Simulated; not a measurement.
# Charge state +1 of I_i (8-fold void) in NaI (Fm-3m)

How does the lattice of NaI (Fm-3m) respond to I_i (8-fold void) at charge +1, and which states lie at the filling edge? The model is a cell of 54 host atoms with 1 I put in.

Calculated with an electronic-structure code; plane-wave PAW DFT, PBEsol; relaxation and single points of a defect supercell at fixed charge in a uniform background.

## Step 1: Starting point

The cell holds 55 atoms: 27 Na and 28 I. Cell: a = 13.582 Å, b = 13.582 Å, c = 13.582 Å, α = 60.0°, β = 60.0°, γ = 60.0°. It derives from NaI (space group Fm-3m). Nearest the centre at fractional (0.750, 0.083, 0.750): I55 at 0.00 Å, I54 at 2.77 Å, Na41 at 2.77 Å, Na5 at 2.77 Å, I24 at 2.77 Å, Na37 at 2.77 Å, I40 at 2.77 Å, Na47 at 2.77 Å. The cell carries charge +1.

Known beforehand: the electronic dielectric constant, 3.48, and the static one, 7.34, from a response run on this crystal (DFPT, PBEsol) at that run's own cell.

The cell's shortest repeat is 13.6 Å.

## Step 2: Geometry, PBEsol

Each atom starts 0.05 Å or so off its site in a random direction: a symmetric start keeps its symmetry, and would miss off-centre moves and Jahn–Teller distortions. Forces are taken at one point at (¼, ¼, ¼). The cell holds 1 electron fewer than the neutral one, with a uniform background that keeps it neutral on the whole.

A first try with fixed occupations did not converge (80 cycles in all, 3 min). This run has a Fermi–Dirac width of 0.01 eV.

Contents of qp1.relax_smeared/input.yaml:

```yaml
crystal:
  lattice:
    - [0.0, 9.60390783, 9.60390783]
    - [9.60390783, 0.0, 9.60390783]
    - [9.60390783, 9.60390783, 0.0]
  atoms:
    - { symbol: Na, position: [0.0, 0.0, 0.0] }
    - { symbol: I, position: [0.16666667, 0.16666667, 0.16666667] }
    - { symbol: Na, position: [0.0, 0.0, 0.33333333] }
    - { symbol: I, position: [0.16666667, 0.16666667, 0.5] }
    - { symbol: Na, position: [0.0, 0.0, 0.66666667] }
    - { symbol: I, position: [0.16666667, 0.16666667, 0.83333333] }
    - { symbol: Na, position: [0.0, 0.33333333, 0.0] }
    - { symbol: I, position: [0.16666667, 0.5, 0.16666667] }
    - { symbol: Na, position: [0.0, 0.33333333, 0.33333333] }
    - { symbol: I, position: [0.16666667, 0.5, 0.5] }
    - { symbol: Na, position: [0.0, 0.33333333, 0.66666667] }
    - { symbol: I, position: [0.16666667, 0.5, 0.83333333] }
    - { symbol: Na, position: [0.0, 0.66666667, 0.0] }
    - { symbol: I, position: [0.16666667, 0.83333333, 0.16666667] }
    - { symbol: Na, position: [0.0, 0.66666667, 0.33333333] }
    - { symbol: I, position: [0.16666667, 0.83333333, 0.5] }
    - { symbol: Na, position: [0.0, 0.66666667, 0.66666667] }
    - { symbol: I, position: [0.16666667, 0.83333333, 0.83333333] }
    - { symbol: Na, position: [0.33333333, 0.0, 0.0] }
    - { symbol: I, position: [0.5, 0.16666667, 0.16666667] }
    - { symbol: Na, position: [0.33333333, 0.0, 0.33333333] }
    - { symbol: I, position: [0.5, 0.16666667, 0.5] }
    - { symbol: Na, position: [0.33333333, 0.0, 0.66666667] }
    - { symbol: I, position: [0.5, 0.16666667, 0.83333333] }
    - { symbol: Na, position: [0.33333333, 0.33333333, 0.0] }
    - { symbol: I, position: [0.5, 0.5, 0.16666667] }
    - { symbol: Na, position: [0.33333333, 0.33333333, 0.33333333] }
    - { symbol: I, position: [0.5, 0.5, 0.5] }
    - { symbol: Na, position: [0.33333333, 0.33333333, 0.66666667] }
    - { symbol: I, position: [0.5, 0.5, 0.83333333] }
    - { symbol: Na, position: [0.33333333, 0.66666667, 0.0] }
    - { symbol: I, position: [0.5, 0.83333333, 0.16666667] }
    - { symbol: Na, position: [0.33333333, 0.66666667, 0.33333333] }
    - { symbol: I, position: [0.5, 0.83333333, 0.5] }
    - { symbol: Na, position: [0.33333333, 0.66666667, 0.66666667] }
    - { symbol: I, position: [0.5, 0.83333333, 0.83333333] }
    - { symbol: Na, position: [0.66666667, 0.0, 0.0] }
    - { symbol: I, position: [0.83333333, 0.16666667, 0.16666667] }
    - { symbol: Na, position: [0.66666667, 0.0, 0.33333333] }
    - { symbol: I, position: [0.83333333, 0.16666667, 0.5] }
    - { symbol: Na, position: [0.66666667, 0.0, 0.66666667] }
    - { symbol: I, position: [0.83333333, 0.16666667, 0.83333333] }
    - { symbol: Na, position: [0.66666667, 0.33333333, 0.0] }
    - { symbol: I, position: [0.83333333, 0.5, 0.16666667] }
    - { symbol: Na, position: [0.66666667, 0.33333333, 0.33333333] }
    - { symbol: I, position: [0.83333333, 0.5, 0.5] }
    - { symbol: Na, position: [0.66666667, 0.33333333, 0.66666667] }
    - { symbol: I, position: [0.83333333, 0.5, 0.83333333] }
    - { symbol: Na, position: [0.66666667, 0.66666667, 0.0] }
    - { symbol: I, position: [0.83333333, 0.83333333, 0.16666667] }
    - { symbol: Na, position: [0.66666667, 0.66666667, 0.33333333] }
    - { symbol: I, position: [0.83333333, 0.83333333, 0.5] }
    - { symbol: Na, position: [0.66666667, 0.66666667, 0.66666667] }
    - { symbol: I, position: [0.83333333, 0.83333333, 0.83333333] }
    - { symbol: I, position: [0.75, 0.083333, 0.75] }
  host:
    repeats: [3, 3, 3]
    atoms:
      - { symbol: Na, position: [0.0, 0.0, 0.0] }
      - { symbol: I, position: [0.5, 0.5, 0.5] }
total_charge: 1
basis:
  ecutwfc: 420
  xc_grid: 2
hamiltonian:
  xc: pbesol
  pseudopotentials: { kind: paw, paw: { folder: soft_1 }, xc_functional: pbe }
kpoints:
  mp_grid: { grid: [1, 1, 1], shift: [0.25, 0.25, 0.25] }
scf:
  occupations: { method: fermi_dirac, width: 0.01 }
  max_iter: 80
output:
  forces: true
  charged_corrections:
    epsilon: 3.48
    static_epsilon: 7.34
    defect_position: [0.75, 0.083333, 0.75]
relax:
  f_tol: 0.02
  max_steps: 80
  random_displacement: { amplitude: 0.05, seed: 9228 }
checkpoint:
  write: "../qp1.relax_smeared.run"
  compress: false
  write_wavefunctions: true
  write_every: 100000
```

Launch:

```sh
$ dft run input.yaml --threads 4 --pin off --max-ram 15073MiB --backend cpu --events-out ev --progress --plain --runs-dir out
```

Numbers of over 12 decimals in the logs are rounded to 6 here.

The program printed:

```text
[... repeated set-up lines and file paths are left out, and long positions are rounded to six places ...]
Engine: dft, aarch64-unknown-linux-gnu
Pseudopotentials: kind: paw
Pseudopotential: Na, paw, valence charge 9, recommended cutoff 420 eV (normal), soft_1/Na.paw
Pseudopotential: I, paw, valence charge 17, recommended cutoff 420 eV (normal), soft_1/I.paw
Functional definition: PBEsol
  exchange = pbesol_x
  correlation = pbesol_c
Crystal: 55 atoms, lattice volume = 1771.634 Å³
Basis set: ecut = 420 eV, 34621 PW (Γ), exchange–correlation on 192×192×192 points (8 copies of the dense FFT grid, shifted against one another)
Bands: 431, of which v1, the nominal top of the filled ones, is band 359 counted from 1 (358 counted from 0)
Symmetry: 1 space group operations
k-points: 1
Non-local potential: Na, projectors of the file, l = 0: 3, l = 1: 2, l = 2: 1
Non-local potential: I, projectors of the file, l = 0: 2, l = 1: 2, l = 2: 2, l = 3: 1
PAW form: soft (Blöchl's): semilocal exchange-correlation on the pseudo side does not see the compensation charge
PAW frozen core: Na, regenerated for the run's functional, and the local potential with it (the file was generated under x = pbe(κ = 0.804, μ = 0.219515), c = pbe(β = 0.066725))
PAW frozen core: I, regenerated for the run's functional, and the local potential with it (the file was generated under x = pbe(κ = 0.804, μ = 0.219515), c = pbe(β = 0.066725))
PAW one-centre angular grid: Na, 110 points (default); XC on 64 Gauss nodes
PAW one-centre angular grid: I, 590 points (default); XC on 64 Gauss nodes
Initial density: superposition of atomic densities (chi_scale 0.1, normalization cell, long waves kept (reshape's long-wave potential 0.21 eV rms))
Initial wavefunctions: pseudopotential atomic-orbital guess
Functional: x = pbesol(κ = 0.804, μ = 0.123457), c = pbesol(β = 0.046)
SCF iter   1: F=—  HF=-248055.358214 eV  |F-HF|=—  |Δ(HF+E_count)|=         —  Δρ=6.33e-2  dr2=7.83e1  ethr=3.10e-3  ⟨swp⟩=6.0  Hψ=1561  notcnv=0  defer=46
preconditioner: auto → Resta (q_TF=auto, 2.347 Å⁻¹)  ε∞=3.8  [insulator: Δε(μ)=0.099 eV  Ē_g=6.819 eV  σ=0.010 eV  W_gap=0.99  n_scr=386 (ndim 8)  ℏωp=11.4 eV  f_vac=0.005  D(μ)=2.77/eV (n_scr^D=0)  ε∞_Penn≈3.8]
SCF iter   2: F=—  HF=-248026.128390 eV  |F-HF|=—  |Δ(HF+E_count)|=    2.92e1  Δρ=2.31e-2  dr2=1.41e1  ethr=3.10e-3  ⟨swp⟩=4.0  Hψ=871  notcnv=0  defer=66
SCF iter   3: F=—  HF=-248021.260558 eV  |F-HF|=—  |Δ(HF+E_count)|=    4.87e0  Δρ=1.07e-2  dr2=3.65e0  ethr=1.97e-3  ⟨swp⟩=5.0  Hψ=707  notcnv=0  defer=65
SCF iter   4: F=—  HF=-248020.387547 eV  |F-HF|=—  |Δ(HF+E_count)|=   8.73e-1  Δρ=6.78e-3  dr2=1.26e0  ethr=5.08e-4  ⟨swp⟩=5.0  Hψ=847  notcnv=0  defer=65
SCF iter   5: F=—  HF=-248020.331750 eV  |F-HF|=—  |Δ(HF+E_count)|=   5.58e-2  Δρ=5.66e-3  dr2=8.18e-1  ethr=1.75e-4  ⟨swp⟩=7.0  Hψ=725  notcnv=0  defer=65
SCF iter   6: F=—  HF=-248020.272815 eV  |F-HF|=—  |Δ(HF+E_count)|=   5.89e-2  Δρ=5.43e-3  dr2=7.02e-1  ethr=1.14e-4  ⟨swp⟩=4.0  Hψ=623  notcnv=0  defer=65
SCF iter   7: F=—  HF=-248020.222806 eV  |F-HF|=—  |Δ(HF+E_count)|=   5.00e-2  Δρ=2.84e-3  dr2=2.01e-1  ethr=9.78e-5  ⟨swp⟩=4.0  Hψ=486  notcnv=0  defer=65
SCF iter   8: F=—  HF=-248020.238672 eV  |F-HF|=—  |Δ(HF+E_count)|=   1.59e-2  Δρ=4.66e-3  dr2=6.97e-1  ethr=2.80e-5  ⟨swp⟩=7.0  Hψ=725  notcnv=0  defer=65  recentre
SCF iter   9: F=—  HF=-248020.221589 eV  |F-HF|=—  |Δ(HF+E_count)|=   1.71e-2  Δρ=3.79e-3  dr2=4.26e-1  ethr=2.80e-5  ⟨swp⟩=6.0  Hψ=720  notcnv=0  defer=65
SCF iter  10: F=—  HF=-248020.215320 eV  |F-HF|=—  |Δ(HF+E_count)|=   6.27e-3  Δρ=3.44e-3  dr2=3.46e-1  ethr=2.80e-5  ⟨swp⟩=4.0  Hψ=619  notcnv=0  defer=65
SCF iter  11: F=—  HF=-248020.206189 eV  |F-HF|=—  |Δ(HF+E_count)|=   9.13e-3  Δρ=2.04e-3  dr2=1.20e-1  ethr=2.80e-5  ⟨swp⟩=1.0  Hψ=366  notcnv=0  defer=65
SCF iter  12: F=—  HF=-248020.202787 eV  |F-HF|=—  |Δ(HF+E_count)|=   3.40e-3  Δρ=1.03e-3  dr2=3.06e-2  ethr=1.67e-5  ⟨swp⟩=4.0  Hψ=489  notcnv=0  defer=65
SCF iter  13: F=—  HF=-248020.201554 eV  |F-HF|=—  |Δ(HF+E_count)|=   1.23e-3  Δρ=4.55e-4  dr2=6.02e-3  ethr=4.26e-6  ⟨swp⟩=4.0  Hψ=369  notcnv=0  defer=65
SCF iter  14: F=—  HF=-248020.199897 eV  |F-HF|=—  |Δ(HF+E_count)|=   1.66e-3  Δρ=1.70e-4  dr2=9.07e-4  ethr=8.38e-7  ⟨swp⟩=2.0  Hψ=434  notcnv=0  defer=65
SCF iter  15: F=—  HF=-248020.199879 eV  |F-HF|=—  |Δ(HF+E_count)|=   1.81e-5  Δρ=6.35e-5  dr2=1.31e-4  ethr=1.26e-7  ⟨swp⟩=2.0  Hψ=479  notcnv=0  defer=65
SCF iter  16: F=—  HF=-248020.199879 eV  |F-HF|=—  |Δ(HF+E_count)|=   7.43e-7  Δρ=6.18e-5  dr2=1.22e-4  ethr=1.83e-8  ⟨swp⟩=1.0  Hψ=366  notcnv=0  defer=65
SCF iter  17: F=—  HF=-248020.199876 eV  |F-HF|=—  |Δ(HF+E_count)|=   2.44e-6  Δρ=3.14e-5  dr2=2.78e-5  ethr=1.70e-8  ⟨swp⟩=1.0  Hψ=366  notcnv=0  defer=65
SCF iter  18: F=-248020.199874 eV  HF=-248020.199875 eV  |F-HF|=8.68e-7  |Δ(HF+E_count)|=   1.13e-6  Δρ=4.96e-6  dr2=1.09e-6  ethr=1.39e-9  ⟨swp⟩=4.0  Hψ=1220  notcnv=0
SCF 1 converged in 18 iterations: F = -248020.199874 eV  dr2 = 1.09e-6
  greatest PAW one-centre occupation: 0.999 electrons in one spin orbital (limit 2), on the Na atom at site 4 (counted from 0), in its partial waves of l = 0
relax step   1: F+E_penalty+E_count = -248020.19987411 eV  Δ(F+E_penalty+E_count) = +0.000e0 eV  max|allowed force component| = 2.532e0 eV/Å  Δτ_max = 0.0000 Å  (18 SCF iters, dr2 threshold 1.00e-5 eV, accepted)
[... the SCF cycles and remarks between the steps are left out from here to the last step ...]
relax step   2: F+E_penalty+E_count = -248022.52774181 eV  Δ(F+E_penalty+E_count) = -2.328e0 eV  max|allowed force component| = 1.399e0 eV/Å  Δτ_max = 0.1950 Å  (27 SCF iters, dr2 threshold 1.00e-4 eV, accepted)
relax step   3: F+E_penalty+E_count = -248023.99960215 eV  Δ(F+E_penalty+E_count) = -1.472e0 eV  max|allowed force component| = 1.372e0 eV/Å  Δτ_max = 0.1948 Å  (13 SCF iters, dr2 threshold 1.00e-4 eV, accepted)
relax step   4: F+E_penalty+E_count = -248024.80021747 eV  Δ(F+E_penalty+E_count) = -8.006e-1 eV  max|allowed force component| = 1.017e0 eV/Å  Δτ_max = 0.1978 Å  (6 SCF iters, dr2 threshold 1.00e-4 eV, accepted)
relax step   5: F+E_penalty+E_count = -248025.25254767 eV  Δ(F+E_penalty+E_count) = -4.523e-1 eV  max|allowed force component| = 6.760e-1 eV/Å  Δτ_max = 0.1948 Å  (5 SCF iters, dr2 threshold 1.00e-4 eV, accepted)
relax step   6: F+E_penalty+E_count = -248025.57168816 eV  Δ(F+E_penalty+E_count) = -3.191e-1 eV  max|allowed force component| = 5.112e-1 eV/Å  Δτ_max = 0.1949 Å  (5 SCF iters, dr2 threshold 1.00e-4 eV, accepted)
relax step   7: F+E_penalty+E_count = -248025.80034144 eV  Δ(F+E_penalty+E_count) = -2.287e-1 eV  max|allowed force component| = 5.804e-1 eV/Å  Δτ_max = 0.2000 Å  (6 SCF iters, dr2 threshold 1.00e-4 eV, accepted)
relax step   8: F+E_penalty+E_count = -248026.01664109 eV  Δ(F+E_penalty+E_count) = -2.163e-1 eV  max|allowed force component| = 5.466e-1 eV/Å  Δτ_max = 0.1966 Å  (5 SCF iters, dr2 threshold 1.00e-4 eV, accepted)
relax step   9: F+E_penalty+E_count = -248026.19857991 eV  Δ(F+E_penalty+E_count) = -1.819e-1 eV  max|allowed force component| = 3.946e-1 eV/Å  Δτ_max = 0.1939 Å  (5 SCF iters, dr2 threshold 1.00e-4 eV, accepted)
relax step  10: F+E_penalty+E_count = -248026.34713904 eV  Δ(F+E_penalty+E_count) = -1.486e-1 eV  max|allowed force component| = 1.952e-1 eV/Å  Δτ_max = 0.2000 Å  (5 SCF iters, dr2 threshold 8.12e-5 eV, accepted)
relax step  11: F+E_penalty+E_count = -248026.39427223 eV  Δ(F+E_penalty+E_count) = -4.713e-2 eV  max|allowed force component| = 6.993e-2 eV/Å  Δτ_max = 0.2000 Å  (6 SCF iters, dr2 threshold 9.32e-6 eV, accepted)
relax step  12: F+E_penalty+E_count = -248026.39711618 eV  Δ(F+E_penalty+E_count) = -2.844e-3 eV  max|allowed force component| = 7.692e-2 eV/Å  Δτ_max = 0.0300 Å  (6 SCF iters, dr2 threshold 6.28e-7 eV, accepted)
relax step  13: F+E_penalty+E_count = -248026.39914756 eV  Δ(F+E_penalty+E_count) = -2.031e-3 eV  max|allowed force component| = 7.764e-3 eV/Å  Δτ_max = 0.0343 Å  (6 SCF iters, dr2 threshold 7.60e-7 eV, accepted)
iter 1 solved again at ethr=2.43e-11 eV; its pass at ethr=3.10e-3 eV (dr2=1.74e-7 eV) is discarded
SCF iter   1: F=—  HF=-248026.399103 eV  |F-HF|=—  |Δ(HF+E_count)|=         —  Δρ=2.39e-6  dr2=1.75e-7  ethr=2.43e-11  ⟨swp⟩=1.0  Hψ=1197  notcnv=0  defer=67
SCF iter   2: F=-248026.399148 eV  HF=-248026.399148 eV  |F-HF|=3.50e-8  |Δ(HF+E_count)|=   4.51e-5  Δρ=1.39e-6  dr2=4.90e-8  ethr=1.39e-11  ⟨swp⟩=3.0  Hψ=1521  notcnv=0
SCF 14 converged in 2 iterations: F = -248026.399148 eV  dr2 = 4.90e-8
relax step  14: F+E_penalty+E_count = -248026.39914761 eV  Δ(F+E_penalty+E_count) = -4.887e-8 eV  max|allowed force component| = 7.966e-3 eV/Å  Δτ_max = 0.0000 Å  (2 SCF iters, accepted)
NSCF: frozen V_eff on 1 k-points
the band table was solved once a step of the walk had ended and its energy, with any forces and stress, was formed, with the checks that follow a solve (1711 applications of the Hamiltonian). They found nothing against the state; [...]
SCF converged after 2 iterations
Free energy (F): -248026.399148 eV
Harris-Foulkes:  -248026.399148 eV  (|F-HF|=3.50e-8)
Internal energy: -248026.399148 eV  (E = F + TS)
E sigma→0 (E₀):  -248026.399148 eV
Fermi energy:    4.490550 eV
--- Per-component energies (eV) ---
  E_band       = -16639.353521
  E_kinetic    = 7534.810553
  E_local      = -100062.633387  (includes V_loc(G=0)·N_el)
  E_nonlocal   = 10846.056304
  E_hartree    = 40662.984861
  E_xc         = -3985.070205
  E_vxc        = -4378.351135  (∫ρ·V_xc dr)
  E_paw        = -139392.645414  (= ΣΔE_a)
  E_vpaw       = -11905.134423  (= ΣTr[D̂ρ^β])
  E_aug_tail   = -0.068588  (compensation charges beyond the density's cutoff)
  E_ewald      = -63642.849810
  E_core_change = 13.016537  (= ΣΔE_core)
  E_smearing   = -0.000000  (= −TS)
  E_closure    = -0.000000  (closes the sum)
  E_deformation_potential = 10.767035  (in the stress; not in F)
  Σ components = -248026.399148   (vs F -248026.399148, Δ=0.00e0)
--- Forces (eV/Å), atoms counted from 1 ---
  atom   1  Na     0.00092342     0.00112692     0.00037494
  atom   2  I     -0.00099852    -0.00053160     0.00037268
  [... 2 atoms left out ...]
  atom   5  Na     0.00022154    -0.00237826    -0.00178327
  [... 18 atoms left out ...]
  atom  24  I      0.00133287     0.00022218     0.00046150
  [... 12 atoms left out ...]
  atom  37  Na     0.00161291     0.00099574    -0.00154019
  [... 2 atoms left out ...]
  atom  40  I      0.00073916    -0.00584912     0.00535061
  atom  41  Na     0.00008511     0.00184980     0.00215498
  atom  42  I      0.00228362    -0.00033719     0.00129649
  [... 4 atoms left out ...]
  atom  47  Na    -0.00221193    -0.00107833     0.00054669
  [... 4 atoms left out ...]
  atom  52  I      0.00023038    -0.00087295    -0.00081663
  [... 1 atom left out ...]
  atom  54  I      0.00061959     0.00796736    -0.00734751
  atom  55  I     -0.00020903    -0.00076629     0.00129755
  max |Σ_I F_I| component: 8.36e-5 eV/Å
--- Charged-cell corrections in eV (Makov–Payne, q = +1.000 e, ε = 7.340) ---
  F (periodic)     = -248026.399148  (uncorrected; the corrections below are reported, never added to it)
  E_corr1          = +0.234139  (monopole, q²α_M/2εL)
  F Makov-Payne    = -248026.165008  (F + E_corr1; no measured alignment; for a localised charge, not one spread in a band: unchecked)
  no potential alignment in this run, which stands beside a crystal: run the host's input off dft write-host-input, and read the two finished runs by dft place-levels (neither reads a slab, a wire or a sheet, whose cell leaves a vacuum)
--- Band table (eV) ---
  k-point 0: bands = ["-46.7146", "-46.7141", "-46.7083", "-46.7077", [... 423 left out ...] "11.4079", "11.4380", "11.4538", "11.4775"]
--- Relaxed structure (14 steps of the walk, 14 accepted, 0 SCFs on fresh bases) ---
  F+E_penalty+E_count = -248026.39914761 eV   max|allowed force component| = 7.966e-3 eV/Å
  atoms:
    - { symbol: Na, position: [-0.001621, 0.003955, 0.003655] }
    - { symbol: I, position: [0.163541, 0.170875, 0.167672] }
    [... 2 atoms left out ...]
    - { symbol: Na, position: [0.046484, 0.007137, 0.662430] }
    [... 18 atoms left out ...]
    - { symbol: I, position: [0.495645, 0.168709, 0.831637] }
    [... 12 atoms left out ...]
    - { symbol: Na, position: [0.662062, 0.006270, 0.003233] }
    [... 2 atoms left out ...]
    - { symbol: I, position: [0.832056, 0.197921, 0.471331] }
    - { symbol: Na, position: [0.617927, 0.006515, 0.661821] }
    - { symbol: I, position: [0.837218, 0.169110, 0.831940] }
    [... 4 atoms left out ...]
    - { symbol: Na, position: [0.661585, 0.339235, 0.671073] }
    [... 4 atoms left out ...]
    - { symbol: I, position: [0.827174, 0.836968, 0.500096] }
    [... 1 atom left out ...]
    - { symbol: I, position: [0.832134, 0.760251, 0.908866] }
    - { symbol: I, position: [0.832043, -0.026980, 0.696228] }
```

Run time: 9.8 min. Hardware: 4 threads of Arm Neoverse V2, shared host; peak memory 4.1 GiB; 38 min of CPU time.

The steps of the relaxation:

| step | energy less that of the first step (eV) | largest force component (eV/Å) |
| --- | --- | --- |
| 1 | 0.0000 | 2.5322 |
| 2 | -2.3279 | 1.3994 |
| 3 | -3.7997 | 1.3715 |
| 4 | -4.6003 | 1.0175 |
| 5 | -5.0527 | 0.6760 |
| 6 | -5.3718 | 0.5112 |
| 7 | -5.6005 | 0.5804 |
| 8 | -5.8168 | 0.5466 |
| 9 | -5.9987 | 0.3946 |
| 10 | -6.1473 | 0.1952 |
| 11 | -6.1944 | 0.0699 |
| 12 | -6.1972 | 0.0769 |
| 13 | -6.1993 | 0.0078 |
| 14 | -6.1993 | 0.0080 |

The atoms that moved most (Å, from the sites as typed, ahead of the random displacement, the mean shift of all atoms taken out):

```csv
atom,dx,dy,dz,length
I55,-1.571,0.270,-0.270,1.617
I54,0.028,0.712,-0.712,1.008
Na5,0.032,0.404,0.516,0.656
Na41,0.020,-0.516,-0.404,0.656
Na13,0.032,0.383,0.173,0.422
Na49,0.030,-0.171,-0.383,0.421
I40,0.029,-0.289,0.289,0.410
Na45,0.029,-0.205,-0.035,0.210
```

The largest force component ends at 0.0080 eV/Å, within the tolerance of 0.02 eV/Å. The energy fell by 6.20 eV, counted from the randomly displaced start.

Neighbours of I55 at the end:

```csv
atom,distance (Å)
I54,2.889
Na41,2.951
Na5,2.951
I40,3.055
Na37,3.760
Na17,3.766
I24,3.958
I16,3.958
I42,3.965
I52,3.967
```

(Continued in part 2 of 2.)

[Logs are printed without paths, hosts, clocks, repeated set-up lines and the standing remarks that a program may print on its own settings, such as how far it seeks lower states.]

[Hosts, paths, dates, database ids (printed as entryN), source tags and the programs' standing remarks are cut or masked in the printed files.]

[A defect's name tells the site on which it was built; relaxed atoms can leave that site.]

[For some hosts the program warned that the k-mesh of the response run may be too coarse for force constants and the static dielectric constant; such warnings are not shown here.]
